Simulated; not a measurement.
# Bands by layer and vacuum level of bilayer InSe, part 3 of 3

Wanted: the bands by layer, the work function or ionisation potential, and valence spectra of bilayer InSe.

What experiments report for this system:
- Band energy, 2L, splitting at Gamma between v and v1 (±3/2): 0.87 eV (micro-ARPES; exfoliated bilayer under graphene; 100 K; Graphene-covered film; difference of two fitted band energies). “Indirect to direct gap crossover in two-dimensional InSe revealed by ARPES”, 2019, arxiv:1901.06943.

DFT, PBE, plane-wave PAW, default files, scalar-relativistic (the session's first sound run).

So far, gap on the k-mesh (eV): step 3 (relaxing the atoms) 1.11; step 4 (bands by layer) 1.11.

### 5. With spin–orbit coupling

This step: DFT, PBE, plane-wave PAW, default files, with spin-orbit coupling.

Spin–orbit coupling splits and shifts levels of heavy atoms, so the bands are solved again with spinors.

Contents of input.yaml:

```yaml
crystal:
  lattice:
    - [4.0308046819, 0.0, 0.0]
    - [-2.015402341, 3.4907792522, 0.0]
    - [0.0, 0.0, 28.47628]
  atoms:
    - { symbol: Se, position: [0.3333333333, 0.6666666667, 0.7415761159] }
    - { symbol: In, position: [0.6666666667, 0.3333333333, 0.6963131593] }
    - { symbol: In, position: [0.6666666667, 0.3333333333, 0.5981544151] }
    - { symbol: Se, position: [0.3333333333, 0.6666666667, 0.5530055455] }
    - { symbol: Se, position: [0.6666666667, 0.3333333333, 0.4469944545] }
    - { symbol: In, position: [0.3333333333, 0.6666666667, 0.4018455849] }
    - { symbol: In, position: [0.3333333333, 0.6666666667, 0.3036868407] }
    - { symbol: Se, position: [0.6666666667, 0.3333333333, 0.2584238841] }
kpoints:
  mp_grid: { grid: [6, 6, 1] }
  band_path:
    path:
      - [0.3333333333333, 0.3333333333333, 0.0]
      - [0.0, 0.0, 0.0]
      - [0.5, 0.0, 0.0]
      - [0.3333333333333, 0.3333333333333, 0.0]
    npoints: 20
scf:
  occupations: { method: fermi_dirac, width: 0.02 }
  n_extra_bands: 28
hamiltonian:
  xc: pbe
  pseudopotentials: { kind: paw_fr }
output:
  forces: true
  write_potential: true
  volumetric_format: []
  fatbands: true
magnetization:
  noncollinear: true
  spin_orbit: true
```

Command:

```sh
$ dft run input.yaml --threads 4 --pin off --max-ram 14336MiB --backend cpu --events-out ev --progress --plain --runs-dir out
```

The job ended after 9.3 min (4 threads of Arm Neoverse V2, shared host; peak memory 4.9 GiB).

This step gave:

```
free energy                                                         : -44280.1524 eV
Fermi energy                                                        : 2.190 eV
gap on the k-mesh                                                   : 1.091 eV
gap on the path                                                     : 1.046 eV
least direct gap on the path                                        : 1.091 eV
valence top on path                                                 : 0.0448 eV
ionisation potential, upper face                                    : 5.621 eV
upper vacuum level less the lowest empty level (Kohn–Sham affinity) : 4.575 eV
ionisation potential, lower face                                    : 5.621 eV
```

The electronic bands at the labelled points (eV, zero at the valence-band maximum; v1 is the highest filled band, c1 the lowest empty one):

```csv
point,v4,v3,v2,v1,c1,c2,c3,c4
K,-1.30,-1.30,-1.21,-1.21,2.09,2.09,2.39,2.39
halfway,-0.45,-0.45,-0.39,-0.39,2.62,2.62,2.77,2.77
Γ,-0.54,-0.54,0.00,0.00,1.09,1.09,1.78,1.78
halfway,-0.44,-0.44,-0.26,-0.26,2.38,2.38,2.40,2.40
M,-1.37,-1.37,-1.06,-1.06,1.77,1.77,1.81,1.81
halfway,-1.34,-1.34,-1.08,-1.08,2.26,2.26,2.33,2.33
K,-1.30,-1.30,-1.21,-1.21,2.09,2.09,2.39,2.39
```

Side by side:

```csv
quantity,this run,base run,difference
"ionisation potential, upper face (eV)",5.6206,5.6474,-0.0268
upper vacuum level less the lowest empty level (Kohn–Sham affinity) (eV),4.5749,4.5844,-0.00950
gap on the path (eV),1.0459,1.063,-0.0171
gap on the k-mesh (eV),1.0907,1.1132,-0.0224
```

The path shows an indirect gap of 1.05 eV (valence top between Γ and M, conduction bottom at Γ). The least direct gap is 1.09 eV.

### 6. Before relaxation

This step: DFT, PBE, plane-wave PAW, default files, scalar-relativistic.

The unrelaxed cell shows how much of the result comes from relaxation.

Contents of input.yaml:

```yaml
crystal:
  lattice:
    - [4.05, 0.0, 0.0]
    - [-2.025, 3.507402885, 0.0]
    - [0.0, 0.0, 28.47628]
  atoms:
    - { symbol: Se, position: [0.333333333, 0.666666667, 0.736622902] }
    - { symbol: In, position: [0.666666667, 0.333333333, 0.703923757] }
    - { symbol: In, position: [0.666666667, 0.333333333, 0.593341195] }
    - { symbol: Se, position: [0.333333333, 0.666666667, 0.56064205] }
    - { symbol: Se, position: [0.666666667, 0.333333333, 0.43935795] }
    - { symbol: In, position: [0.333333333, 0.666666667, 0.406658805] }
    - { symbol: In, position: [0.333333333, 0.666666667, 0.296076243] }
    - { symbol: Se, position: [0.666666667, 0.333333333, 0.263377098] }
kpoints:
  mp_grid: { grid: [6, 6, 1] }
scf:
  occupations: { method: fermi_dirac, width: 0.02 }
  n_extra_bands: 14
hamiltonian:
  xc: pbe
  pseudopotentials: { kind: paw }
output:
  forces: true
  write_potential: true
  volumetric_format: []
  dos:
    projected: true
    de: 0.05
    e_range: [-30, 12]
    method: { smearing: { sigma: 0.12, scheme: gaussian } }
  eigenstates:
    kpoints:
      - [0.33333333, 0.33333333, 0.0]
      - [0.31666667, 0.31666667, 0.0]
      - [0.3, 0.3, 0.0]
      - [0.28333333, 0.28333333, 0.0]
      - [0.26666667, 0.26666667, 0.0]
      - [0.25, 0.25, 0.0]
      # [... 40 more points ...]
      - [0.36666667, 0.26666667, 0.0]
      - [0.35, 0.3, 0.0]
    e_range: [-8.0, 6.0]
    unfold:
      supercell_matrix: [[1, 0, 0], [0, 1, 0], [0, 0, 1]]
      layers:
        axis: 3
        edges: [0.122909, 0.351368, 0.412009, 0.587991, 0.648631, 0.87709]
```

Wall time 22 s (4 threads); peak memory 1.3 GiB.

This step gave:

| Item | Value |
| --- | --- |
| free energy | -44269.9647 eV |
| energy at zero smearing | -44269.9638 eV |
| smearing term TS | 0.001783 eV |
| Fermi energy | 2.324 eV |
| gap on the k-mesh | 0.08454 eV |
| share of occupied states in no projected shell | 0.003 of the occupied states in the window |
| ionisation potential, upper face | 4.885 eV |
| upper vacuum level less the lowest empty level (Kohn–Sham affinity) | 4.800 eV |
| ionisation potential, lower face | 4.885 eV |

A(k,E), total over k along the path and E. Zero: valence-band maximum.

Ten even steps from '0' (0.0 eV⁻¹) to '9' (8.9 eV⁻¹), each cell a mean:
```
334577545788888852222111112443
122222233246764346432122224421
000123323310001220012332331000
444443343100000000000000001344
222223321220001333100000025322
000000013113331023566544541000
000000000220001210001122100000
000000000012122000000000000000
000000222212221222200000000000
001232100111111110123210000000
322100000000100000000122222223
000000000014752000000000000000
443321125799799764222222333344
233222685530002545888766433332
000258533111111132223555651000
013541112321112321110000025310
654100022000000012000000000356
000000311222222221300000000000
000023331111111112332000000000
333442000000000000024432223333
333200000000000000000234443333
000000000000000000000000000000
```
Columns: k along the path (Å⁻¹) from 0 to 2.45; rows upwards: E (eV) from -7.64 to 4.78.

Peaks of A(k,E) at the labelled points: for each region the eleven nearest the zero at most, each over 6 % of that point's highest, and the highest may be left out; weight and spread sum the levels within three half widths or 0.3 eV, so near peaks share levels. Peaks of the spectral function, the first 40 of 89 rows:

| point | weight on | E (eV) | A (1/eV) | weight near the peak | rms spread of levels (eV) |
| --- | --- | --- | --- | --- | --- |
| K | total | -4.66 | 7.094 | 4 | 0.123 |
| K | total | -4.5 | 7.46 | 4 | 0.123 |
| K | total | -2.64 | 8.374 | 2 | 0 |
| K | total | -2.28 | 8.279 | 2 | 0 |
| K | total | -1.02 | 8.021 | 2 | 0 |
| K | total | 2.58 | 11.48 | 4 | 0.1 |
| K | total | 2.78 | 5.417 | 4 | 0.1 |
| K | total | 4.3 | 8.447 | 3 | 0.124 |
| K | total | 4.56 | 4.905 | 3 | 0.124 |
| K | top | -4.64 | 1.924 | 1 | 0.104 |
| K | top | -4.5 | 2.245 | 1 | 0.104 |
| K | top | -2.64 | 1.633 | 0.379 | 0 |
| K | top | -2.28 | 2.539 | 0.626 | 0 |
| K | top | -1.02 | 1.992 | 0.496 | 0 |
| K | top | 2.58 | 2.75 | 0.986 | 0.103 |
| K | top | 2.78 | 1.447 | 0.986 | 0.103 |
| K | top | 4.3 | 1.985 | 0.735 | 0.127 |
| K | top | 4.56 | 1.294 | 0.735 | 0.127 |
| K | middle | -6.38 | 3.013 | 0.731 | 0 |
| K | middle | -4.74 | 2.981 | 1.051 | 0.09 |
| K | middle | -4.44 | 2.656 | 0.959 | 0.094 |
| K | middle | -2.64 | 3.286 | 0.798 | 0 |
| K | middle | -2.28 | 2.239 | 0.529 | 0 |
| K | middle | -1.02 | 1.392 | 0.344 | 0 |
| K | middle | 2.58 | 2.672 | 0.837 | 0.085 |
| K | middle | 4.3 | 1.818 | 0.725 | 0.13 |
| K | middle | 4.56 | 1.439 | 0.725 | 0.13 |
| Γ | total | -3.84 | 4.261 | 1 | 0 |
| Γ | total | -3.5 | 4.297 | 1 | 0 |
| Γ | total | -1.98 | 25 | 8 | 0.049 |
| Γ | total | -0.88 | 4.269 | 1 | 0 |
| Γ | total | -0.3 | 4.36 | 1 | 0 |
| Γ | total | 0.08 | 4.376 | 1 | 0 |
| Γ | total | 0.54 | 4.239 | 1 | 0 |
| Γ | total | 1.58 | 4.774 | 2 | 0.088 |
| Γ | total | 1.74 | 4.75 | 2 | 0.088 |
| Γ | total | 4.1 | 13.74 | 5 | 0.109 |
| Γ | total | 4.38 | 7.652 | 4 | 0.14 |
| Γ | top | -3.84 | 1.171 | 0.278 | 0 |
| Γ | top | -3.5 | 1.021 | 0.235 | 0 |

From the valence-band maximum. Table of planar mean, electrostatic potential by z:

z (Å), planar mean, electrostatic potential (eV) and a bar from the least value:
```
        0        4.9 ##############################
        1        4.9 ##############################
        2        4.9 ##############################
        3        4.9 ##############################
        4        4.9 ##############################
        5        4.9 ##############################
        6        4.3 #############################
        7       -1.9 ################
        8       -9.8 
        9       -3.5 #############
       10        3.4 ###########################
       11       -3.3 #############
       12       -9.9 
       13       -2.0 ################
       14        4.2 #############################
       15        2.3 #########################
       16       -5.5 #########
       17       -7.9 ####
       18        2.2 ########################
       19        1.8 ########################
       20       -8.3 ###
       21       -5.0 ##########
       22        2.7 ##########################
       23        4.8 ##############################
       24        4.9 ##############################
       25        4.9 ##############################
       26        4.9 ##############################
       27        4.9 ##############################
       28        4.9 ##############################
```

Levels are drawn here with a half width of 0.08 eV, so heights of A(k,E) don't compare between steps with other widths.

Side by side:

```csv
quantity,this run,base run,difference
"ionisation potential, upper face (eV)",4.8845,5.6474,-0.763
upper vacuum level less the lowest empty level (Kohn–Sham affinity) (eV),4.7999,4.5844,0.215
gap on the k-mesh (eV),0.084537,1.1132,-1.03
```

One result that differs is the gap on the k-mesh, 0.0845 eV against 1.11 eV.

### 7. Constant-energy maps

Analysers record intensity over the zone at fixed energy, so the same weights are taken on a square grid of wave vectors.

Contents of input.yaml:

```yaml
crystal:
  lattice:
    - [4.0308046819, 0.0, 0.0]
    - [-2.015402341, 3.4907792522, 0.0]
    - [0.0, 0.0, 28.47628]
  atoms:
    - { symbol: Se, position: [0.3333333333, 0.6666666667, 0.7415761159] }
    - { symbol: In, position: [0.6666666667, 0.3333333333, 0.6963131593] }
    - { symbol: In, position: [0.6666666667, 0.3333333333, 0.5981544151] }
    - { symbol: Se, position: [0.3333333333, 0.6666666667, 0.5530055455] }
    - { symbol: Se, position: [0.6666666667, 0.3333333333, 0.4469944545] }
    - { symbol: In, position: [0.3333333333, 0.6666666667, 0.4018455849] }
    - { symbol: In, position: [0.3333333333, 0.6666666667, 0.3036868407] }
    - { symbol: Se, position: [0.6666666667, 0.3333333333, 0.2584238841] }
kpoints:
  mp_grid: { grid: [6, 6, 1] }
scf:
  occupations: { method: fermi_dirac, width: 0.02 }
  n_extra_bands: 14
hamiltonian:
  xc: pbe
  pseudopotentials: { kind: paw }
output:
  forces: true
  write_potential: true
  volumetric_format: []
  eigenstates:
    kpoints:
      - [0.2872685, -0.2608778, 0.0]
      - [0.3763599, -0.3054235, 0.0]
      - [0.4654514, -0.3499693, 0.0]
      - [-0.4454572, -0.394515, 0.0]
      - [-0.3563657, -0.4390607, 0.0]
      - [-0.2672743, -0.4836064, 0.0]
      # [... 73 more points ...]
      - [-0.0890914, 0.0445457, 0.0]
      - [0.0, 0.0, 0.0]
    e_range: [-3.0, 1.5]
    unfold:
      supercell_matrix: [[1, 0, 0], [0, 1, 0], [0, 0, 1]]
      layers:
        axis: 3
        edges: [0.117956, 0.352767, 0.405657, 0.594343, 0.647233, 0.882044]
```

The job ended after 34 s (4 threads; peak memory 1.6 GiB; 2.2 min of CPU time).

Numbers from this step:

```
free energy                                                         : -44271.8047 eV
Fermi energy                                                        : 2.177 eV
gap on the k-mesh                                                   : 1.113 eV
ionisation potential, upper face                                    : 5.697 eV
upper vacuum level less the lowest empty level (Kohn–Sham affinity) : 4.584 eV
ionisation potential, lower face                                    : 5.697 eV
```

A(k, E = -0.30 eV), top over kx and ky. Zero: valence-band maximum; centre [0, 0, 0]; axes [1, 0, 0], [0, 1, 0].

Ten even steps from '0' (0.063 eV⁻¹) to '9' (0.835 eV⁻¹):
```
72000001110000027
84000000000000048
84000000000000048
72000000100000027
41000134443100014
10001387778310001
00002776667720000
00014766766741000
00015767976751000
00014766766741000
00002776667720000
10001387778310001
41000134443100014
72000000100000027
84000000000000048
84000000000000048
72000001110000027
```
Columns: kx (Å⁻¹) from -1.11 to 1.11; rows upwards: ky (Å⁻¹) from -1.11 to 1.11.

A(k, E = -0.80 eV), top over kx and ky. Zero: valence-band maximum; centre [0, 0, 0]; axes [1, 0, 0], [0, 1, 0].

Values in eV⁻¹, 12 rows by 16 columns, each cell a mean:
```
0.37 0.56 0.55 0.30 0.32 0.48 0.55 0.60 0.60 0.55 0.48 0.32 0.30 0.55 0.56 0.37
0.29 0.38 0.57 0.31 0.22 0.26 0.32 0.35 0.35 0.32 0.26 0.22 0.31 0.57 0.38 0.29
0.39 0.60 0.52 0.30 0.38 0.52 0.56 0.60 0.60 0.56 0.52 0.38 0.30 0.52 0.60 0.39
0.55 0.62 0.36 0.40 0.59 0.47 0.35 0.41 0.41 0.35 0.47 0.59 0.40 0.36 0.62 0.55
0.59 0.38 0.35 0.58 0.60 0.40 0.53 0.86 0.86 0.53 0.40 0.60 0.58 0.35 0.38 0.59
0.27 0.25 0.44 0.57 0.34 0.56 1.34 2.22 2.22 1.34 0.56 0.34 0.57 0.44 0.25 0.27
0.27 0.25 0.44 0.57 0.34 0.56 1.34 2.22 2.22 1.34 0.56 0.34 0.57 0.44 0.25 0.27
0.59 0.38 0.35 0.58 0.60 0.40 0.53 0.86 0.86 0.53 0.40 0.60 0.58 0.35 0.38 0.59
0.55 0.62 0.36 0.40 0.58 0.47 0.35 0.41 0.41 0.35 0.47 0.58 0.40 0.36 0.62 0.55
0.39 0.60 0.52 0.30 0.38 0.52 0.56 0.60 0.60 0.56 0.52 0.38 0.30 0.52 0.60 0.39
0.29 0.38 0.57 0.31 0.22 0.26 0.32 0.35 0.35 0.32 0.26 0.22 0.31 0.57 0.38 0.29
0.37 0.56 0.55 0.30 0.32 0.48 0.55 0.60 0.60 0.55 0.48 0.32 0.30 0.55 0.56 0.37
```
Columns: kx (Å⁻¹) from -1.11 to 1.11; rows upwards: ky (Å⁻¹) from -1.11 to 1.11.

Levels are drawn here with a half width of 0.2 eV, so heights of A(k,E) don't compare between steps with other widths.

In the map at -0.30 eV the intensity peaks 0.00 Å⁻¹ from the map's centre (the map runs past the first zone), and 32 % of the points pass 30 % of that peak; the grid step of 0.14 Å⁻¹ is coarse against sharp contours.

### 8. Spin texture

This step: DFT, PBE, plane-wave PAW, default files, with spin-orbit coupling.

Spinor states on a small grid round the zone centre. With an inversion centre and no moments every level is a pair of opposite spins, so no net spin is expected.

Contents of input.yaml:

```yaml
crystal:
  lattice:
    - [4.0308046819, 0.0, 0.0]
    - [-2.015402341, 3.4907792522, 0.0]
    - [0.0, 0.0, 28.47628]
  atoms:
    - { symbol: Se, position: [0.3333333333, 0.6666666667, 0.7415761159] }
    - { symbol: In, position: [0.6666666667, 0.3333333333, 0.6963131593] }
    - { symbol: In, position: [0.6666666667, 0.3333333333, 0.5981544151] }
    - { symbol: Se, position: [0.3333333333, 0.6666666667, 0.5530055455] }
    - { symbol: Se, position: [0.6666666667, 0.3333333333, 0.4469944545] }
    - { symbol: In, position: [0.3333333333, 0.6666666667, 0.4018455849] }
    - { symbol: In, position: [0.3333333333, 0.6666666667, 0.3036868407] }
    - { symbol: Se, position: [0.6666666667, 0.3333333333, 0.2584238841] }
kpoints:
  mp_grid: { grid: [6, 6, 1] }
  band_path:
    path:
      - [-0.256609, -0.0939254, 0.0]
      - [-0.1924567, -0.1260015, 0.0]
      - [-0.1283045, -0.1580777, 0.0]
      - [-0.0641522, -0.1901538, 0.0]
      - [0.0, -0.2222299, 0.0]
      - [0.0641522, -0.254306, 0.0]
      # [... 73 more points ...]
      - [0.1924567, 0.1260015, 0.0]
      - [0.256609, 0.0939254, 0.0]
    npoints: 1
scf:
  occupations: { method: fermi_dirac, width: 0.02 }
  n_extra_bands: 28
hamiltonian:
  xc: pbe
  pseudopotentials: { kind: paw_fr }
output:
  forces: true
  write_potential: true
  volumetric_format: []
  fatbands: true
magnetization:
  noncollinear: true
  spin_orbit: true
```

Wall time 12 min (4 threads); peak memory 5.7 GiB.

This step gave:

```
free energy                                                         : -44280.1524 eV
Fermi energy                                                        : 2.190 eV
gap on the k-mesh                                                   : 1.091 eV
ionisation potential, upper face                                    : 5.666 eV
upper vacuum level less the lowest empty level (Kohn–Sham affinity) : 4.575 eV
ionisation potential, lower face                                    : 5.666 eV
```

The spin that the program lists for each member of a degenerate pair is arbitrary, and the pair's sum vanishes, so no texture is drawn.

### 9. Results

* ionisation potential: 5.65 eV
* electron affinity (Kohn–Sham): 4.58 eV

**Reading.** The valence top of bilayer InSe lies 5.65 eV below the vacuum and the lowest empty level 4.58 eV without spin–orbit coupling (5.62 and 4.57 eV with it). The gap on the path is indirect, from a point between K and Γ to Γ; with spin–orbit coupling it is indirect, from a point between Γ and M to Γ, 1.05 eV. At 21.2 eV the valence spectrum has its highest listed peaks within 10.2 eV at 1.0 eV (Se 4p), 1.7 eV (Se 4p), 2.2 eV (Se 4p) and 2.9 eV (Se 4p). At 1486.7 eV the valence spectrum has its highest listed peaks within 13 eV at 1.7 eV (Se 4p) and 2.2 eV (Se 4p), and the deeper In 4d line at 14.0 eV is higher still (without the spin–orbit splitting that a measurement shows). The shell named is the one with most of the intensity, cross sections included, not always the one with most states there. In the main run, from 1486.7 eV towards hard X-rays the Se 4s share grows by 13 points, as its cross section falls more slowly with photon energy than those of the shells it gains on. With spin-orbit coupling on, the ionisation potential moves from 5.65 to 5.62 eV. With the starting cell and positions, the ionisation potential moves from 5.65 to 4.88 eV. No difference from the measured values is worked out, since they weren't matched one to one with these outputs. Where the k-mesh misses a band edge that the path finds, ionisation potential and affinity are moved to the path's edges (steps: bands and soc). Semilocal functionals put filled localised shells such as In 4d too near the top of the filled states. The affinity uses the Kohn–Sham gap, which is too small, so the true affinity is lower and the true ionisation potential usually higher.

[Logs are printed without paths, hosts, clocks, repeated set-up lines and the standing remarks that a program may print on its own settings, such as how far it seeks lower states.]

[Hosts, paths, dates, database ids (printed as entryN), source tags and the programs' standing remarks are cut or masked in the printed files.]

[Maps of the electrostatic potential energy from the program leave out the sawtooth potential of an applied field or a dipole correction, so their vacuum need not be flat; work functions include it.]
